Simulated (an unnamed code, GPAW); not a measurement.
Ga2SO sheet (P3m1):

```
Ga S O
1.0
     3.41456    0.00000    0.00000
     1.70728    2.95710    0.00000
     0.00000    0.00000   20.56740
Ga S O
2 1 1
Direct
  0.66667 0.66667 0.57629
  0.66667 0.66667 0.45436
  0.33333 0.33333 0.39614
  0.00000 0.00000 0.60386
```

How large are the leading components of χ(2) far below the gap, by density functional theory with PBE and RPBE, without spin-orbit coupling?

By program:

```tsv
component	GPAW, RPBE, without local fields, mesh 18×18×1 (nm·pm/V)	unnamed code, PBE, with local fields (nm·pm/V)
xxy	29.1	20.1
xxz	27.6	4.1
yyy	-	20.1
yyz	-	4.1
zxx	90.6	-
zzz	56.4	0.1
```

Sizes are given without sign; a dash marks a component that a run didn't give. The space group P3m1 has no centre of inversion. Far below the gap xxz and zxx should agree (Kleinman symmetry); where they don't, the sum isn't converged. The columns differ in physics, since local fields as a rule lower χ(2), and sums over mesh points converge slowly, so differences of tens of per cent are common.

Note: cells built here by substitution need not match a known phase.

Wall times in the study that this comes from, which may hold more runs than are used here (Ga2SO, 4 atoms), on shared hosts:

| program | run | level | k-mesh | cutoff | hardware | wall time |
| --- | --- | --- | --- | --- | --- | --- |
| unnamed code | cell relaxation | RPBE | 8×8×1 | 420 eV | 1 thread of Arm Neoverse V2 | 48 s |
| unnamed code | cell relaxation | PBE | 9×9×1 | 420 eV | 4 threads of AMD EPYC 7R13 (Zen 3) | 16 s |
| unnamed code | SCF and bands | PBE | 9×9×1 | 420 eV | 4 threads of AMD EPYC 7R13 (Zen 3) | 8.7 s |
| unnamed code | dielectric response | PBE | 9×9×1 | 420 eV | 4 threads of AMD EPYC 7R13 (Zen 3) | 13 min |

Each time is that of one step. Some steps read the files of earlier runs, which need not all be listed here.

[Logs are printed without paths, hosts, clocks, repeated set-up lines and the standing remarks that a program may print on its own settings, such as how far it seeks lower states.]
